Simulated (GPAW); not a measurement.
# Monolayer T-NbTe2: surface electronic structure, part 2 of 2

Wanted: the bands by layer, the work function or ionisation potential, and valence spectra of monolayer T-NbTe2. The plain 1×1 cell leaves out the charge-density wave that the real sheet forms. Spin–orbit coupling is left out of the bands unless a step names it.

GPAW 26.7.0; DFT, PBEsol, PAW datasets of GPAW, plane waves, scalar-relativistic (the session's first sound run).

So far, work function, upper face (eV): step 3 (relaxation) 4.73.

## 4. Layer-resolved bands, DOS and potential (continued)

States with weight above 0.08 nearest the zero at K of the zone, within the window kept, -5.3 to 3.2 eV (levels that the program groups as degenerate share a row):

```tsv
E (eV)	weight, total	weight, top	weight, middle
-4.18	1.00	0.30	0.04
-4.06	2.00	0.52	0.26
-2.80	1.00	0.38	0.01
-2.47	2.00	0.52	0.52
1.10	1.00	0.03	0.59
1.16	2.00	0.34	0.88
3.10	2.00	0.38	0.68
```

States with weight above 0.08 nearest the zero at Γ of the zone, within the window kept, -5.3 to 3.2 eV (levels that the program groups as degenerate share a row):

```tsv
E (eV)	weight, total	weight, top	weight, middle
-4.75	1.00	0.24	0.39
-2.19	2.00	0.30	0.89
-1.79	1.00	0.32	0.10
0.03	1.00	0.22	0.23
0.04	2.00	0.12	1.09
0.97	2.00	0.78	0.07
```

States with weight above 0.08 nearest the zero at M of the zone, within the window kept, -5.3 to 3.2 eV (levels that the program groups as degenerate share a row):

```tsv
E (eV)	weight, total	weight, top	weight, middle
-5.28	1.00	0.31	0.14
-4.11	1.00	0.38	0.07
-3.08	1.00	0.24	0.35
-2.43	1.00	0.24	0.21
-1.90	1.00	0.30	0.21
-0.82	1.00	0.19	0.33
-0.68	1.00	0.36	0.07
1.39	1.00	0.01	0.84
1.91	1.00	0.08	0.61
```

The largest force component on a free atom is 0.002 eV/Å, so the atoms are at rest for these settings too.

## 5. With LDA

This step: DFT, LDA, PAW datasets of GPAW, plane waves, scalar-relativistic (GPAW 26.7.0).

The run is repeated with LDA on the same cell, to see how much the levels hang on the functional.

Input file run.py:

```python
import json
import numpy as np
from ase import Atoms
from ase.parallel import paropen
from gpaw import GPAW, PW, FermiDirac, Mixer, MixerDif, setup_paths

atoms = Atoms(['Te', 'Nb', 'Te'],
              cell=[[3.720464, 0.0, 0.0], [-1.860232, 3.222016, 0.0], [0.0, 0.0, 18.636577]],
              scaled_positions=[[0.333333, 0.666667, 0.596051], [-0.0, -0.0, 0.5], [0.666667, 0.333333, 0.403949]],
              pbc=(True, True, True))
params = dict(mode=PW(420),
              xc='LDA',
              kpts={'size': (12, 12, 1), 'gamma': True},
              occupations=FermiDirac(0.05),
              nbands=-8,
              maxiter=200,
              txt='gs.txt',
              mixer=Mixer(0.05, 8, 80))
atoms.calc = calc = GPAW(**params)
atoms.get_potential_energy()
ef = calc.get_fermi_level()
nk, ns = len(calc.get_ibz_k_points()), calc.get_number_of_spins()
out = dict(free=atoms.get_potential_energy(force_consistent=True), ef=ef, nel=calc.get_number_of_electrons(), cell=atoms.cell[:], frac=atoms.get_scaled_positions(wrap=False),
           eig=[[calc.get_eigenvalues(k, s) for k in range(nk)] for s in range(ns)], forces=atoms.get_forces(apply_constraint=False))
out['v'] = calc.get_electrostatic_potential().mean(axis=(0, 1))
kpts = [[0.333333, 0.333333, 0.0], [0.316667, 0.316667, 0.0], [0.3, 0.3, 0.0], [0.283333, 0.283333, 0.0], ..., [0.35, 0.3, 0.0]]  # list cut here
bands = calc.fixed_density(kpts=kpts, symmetry='off', txt='bands.txt', convergence={'bands': -2})
out['band_e'] = [[bands.get_eigenvalues(k, s) for k in range(len(kpts))] for s in range(ns)]
bands.write('bands.gpw', mode='all')
with paropen('out.json', 'w') as f:
    json.dump(out, f, default=lambda a: a.tolist())
```

Run with:

```sh
OMP_NUM_THREADS=1 mpirun -n 4 gpaw python run.py > run.log
```

Wall time 64 s (4 MPI ranks of Arm Neoverse V1, shared host).

Numbers from this step:

- free energy: -20.22 eV
- Fermi energy: -0.5257 eV
- work function, upper face: 4.922 eV
- work function, lower face: 4.922 eV

A(k,E), total over k along the path and E. Zero: Fermi level.

Ten even steps from '_' (0.0 eV⁻¹) to '@' (5.3 eV⁻¹), each cell a mean:
```
==::________..++++--..______..::..__::::__________::::::--==
__..--------::__________________::--__________________..____
____..------..__________________________..::--------::______
==--::______--==++==--______----==++******==------====****==
******++==------..::==******==--::..____________________--++
______..----..__________....________________________::::____
____________..------++@@@@@@++==--::____________..--..______
________________::--++______--==--==++++++++**++::__________
__________..----::==..______..------::..........::__________
________--::__--++::::--::--::::::__::--..____..::--________
__..--::__==**==------==##++----++------------::::--==--::__
@@##==++**--__::..__::::__::--..__::____..----------++****@@
..::====--::--..::--__________::::..--..::------------==::..
__--::____==**--..______________..----++..____________..::__
@@++--==**==..::::______________..----==----------------==@@
__::--::__________::::--::::----..______::..__________::--..
__________________________________________::--::::::::..____
______________________________________________..____________
____________________________________________________________
____________________________________________________________
____________________________________________________________
____________________________________________________________
```
Columns: k along the path (Å⁻¹) from 0 to 2.66; rows upwards: E (eV) from -7.7 to 3.07.

Peaks of A(k,E) at the labelled points: for each region the eleven nearest the zero at most, each over 6 % of that point's highest, and the highest may be left out; weight and spread sum the levels within three half widths or 0.3 eV, so near peaks share levels. Peaks of the spectral function, the first 40 of 55 rows:

```tsv
point	weight on	E (eV)	A (1/eV)	weight near the peak	rms spread of levels (eV)
K	total	-4.14	8.087	3	0.059
K	total	-4.02	13.17	3	0.059
K	total	-2.78	6.671	1	0
K	total	-2.46	12.85	2	0
K	total	1.14	15.31	3	0.03
K	total	3.08	12.33	2	0
K	top	-4.14	2.36	0.824	0.06
K	top	-4.04	3.476	0.824	0.06
K	top	-2.78	2.489	0.379	0
K	top	-2.46	3.343	0.518	0
K	top	1.14	2.178	0.364	0.018
K	top	3.08	2.346	0.381	0
K	middle	-4.02	1.618	0.296	0.043
K	middle	-2.46	3.338	0.526	0
K	middle	1.14	7.141	1.467	0.031
K	middle	3.08	4.181	0.678	0
Γ	total	-4.72	6.348	1	0
Γ	total	-2.18	12.4	2	0
Γ	total	-1.8	6.553	1	0
Γ	total	0.04	18.41	3	0.01
Γ	total	0.96	12.79	2	0
Γ	top	-4.72	1.512	0.238	0
Γ	top	-2.18	1.891	0.302	0
Γ	top	-1.8	2.084	0.324	0
Γ	top	0.04	2.064	0.345	0.01
Γ	top	0.96	4.98	0.781	0
Γ	middle	-4.72	2.444	0.385	0
Γ	middle	-2.18	5.46	0.887	0
Γ	middle	-1.8	0.734	0.1	0
Γ	middle	0.04	8.201	1.32	0.008
M	total	-5.24	6.215	1	0
M	total	-4.08	6.403	1	0
M	total	-3.06	6.413	1	0
M	total	-2.42	6.279	1	0
M	total	-1.88	6.371	1	0
M	total	-0.8	7.029	2	0.066
M	total	-0.68	7.196	2	0.066
M	total	1.38	6.291	1	0
M	total	1.88	6.41	1	0
M	top	-5.24	1.915	0.308	0
```

From the Fermi level. The planar mean, electrostatic potential by z:

```tsv
z (Å)	planar mean, electrostatic potential (eV)
0	4.92
1	4.92
2	4.92
3	4.92
4	4.92
5	4.87
6	4.11
7	-6.75
8	-9.40
9	-11.8
10	-5.28
11	-17.3
12	0.204
13	4.63
14	4.90
15	4.92
16	4.92
17	4.92
18	4.92
```

Levels are drawn here with a half width of 0.05 eV, so heights of A(k,E) don't compare between steps with other widths.

Side by side:

```tsv
quantity	this run	base run	difference
work function, upper face (eV)	4.9216	4.7266	0.195
work function, lower face (eV)	4.9216	4.7266	0.195
```

One result that differs is the work function, upper face, 4.92 eV against 4.73 eV.

## 6. Another try

In this try the input is made faulty on purpose, to show what that does.

This step: DFT, PBEsol, PAW datasets of GPAW, plane waves, scalar-relativistic; changed: kpts = [1, 1, 1] (GPAW 26.7.0).

Edit run.py of step 5 so:

```diff
@@ -6,2 +6,3 @@
 
+setup_paths.insert(0, '.')
 atoms = Atoms(['Te', 'Nb', 'Te'],
@@ -11,7 +12,7 @@
 params = dict(mode=PW(420),
-              xc='LDA',
-              kpts={'size': (12, 12, 1), 'gamma': True},
+              xc='PBEsol',
+              kpts={'size': (1, 1, 1), 'gamma': True},
               occupations=FermiDirac(0.05),
               nbands=-8,
-              maxiter=200,
+              maxiter=60,
               txt='gs.txt',
@@ -25,6 +26,5 @@
 out['v'] = calc.get_electrostatic_potential().mean(axis=(0, 1))
-kpts = [[0.333333, 0.333333, 0.0], [0.316667, 0.316667, 0.0], [0.3, 0.3, 0.0], [0.283333, 0.283333, 0.0], ..., [0.35, 0.3, 0.0]]  # list cut here
-bands = calc.fixed_density(kpts=kpts, symmetry='off', txt='bands.txt', convergence={'bands': -2})
-out['band_e'] = [[bands.get_eigenvalues(k, s) for k in range(len(kpts))] for s in range(ns)]
-bands.write('bands.gpw', mode='all')
+dos = calc.dos(shift_fermi_level=False)
+e = ef + np.arange(-30, 12, 0.05)
+out['e'], out['dos'] = e - ef, dos.raw_dos(e, width=0.15)
 with paropen('out.json', 'w') as f:
```

Run with:

```sh
gpaw-setup -f PBEsol Te > setup.log
gpaw-setup -f PBEsol Nb > setup.log
OMP_NUM_THREADS=1 mpirun -n 4 gpaw python run.py > run.log
```

Wall time 5.6 s (4 MPI ranks).

The run finished. A setting was moved off its sound value on purpose, so it serves as a test and not as the result.

The fault put into the input: one k-point for a small cell (kpts = [1, 1, 1]).

The two runs compared:

```tsv
quantity	this run	sound run	difference
free energy (eV)	-7.6894	-19.401	11.7
Fermi energy (eV)	-0.53429	-0.34146	-0.193
work function, upper face (eV)	5.5539	4.7266	0.827
work function, lower face (eV)	5.5539	4.7266	0.827
DOS at the Fermi level (states/eV/cell)	29.214	2.532	26.7
```

One result that differs is the free energy, -7.69 eV against -19.4 eV.

## 7. Outcome

| Quantity | Value |
| --- | --- |
| work function | 4.73 eV |

The Fermi level of monolayer T-NbTe2 lies 4.73 eV below the vacuum. With LDA, the work function moves from 4.73 to 4.92 eV. The structure comes from a computed Materials Project entry, not from a measurement. This material forms a charge-density wave below an ordering temperature, which the 1×1 cell can't hold. The in-plane lattice is the parent's, not this functional's own. Small or evenly spaced maxima in the DOS and spectra can be ripples of the k-mesh. Spin–orbit coupling is left out, which matters for the heavy atoms here.

[Logs are printed without paths, hosts, clocks, repeated set-up lines and the standing remarks that a program may print on its own settings, such as how far it seeks lower states.]

[Hosts, paths, dates, database ids (printed as entryN), source tags and the programs' standing remarks are cut or masked in the printed files.]

[Maps of the electrostatic potential energy from the unnamed code leave out the sawtooth potential of an applied field or a dipole correction, so their vacuum need not be flat; work functions include it.]
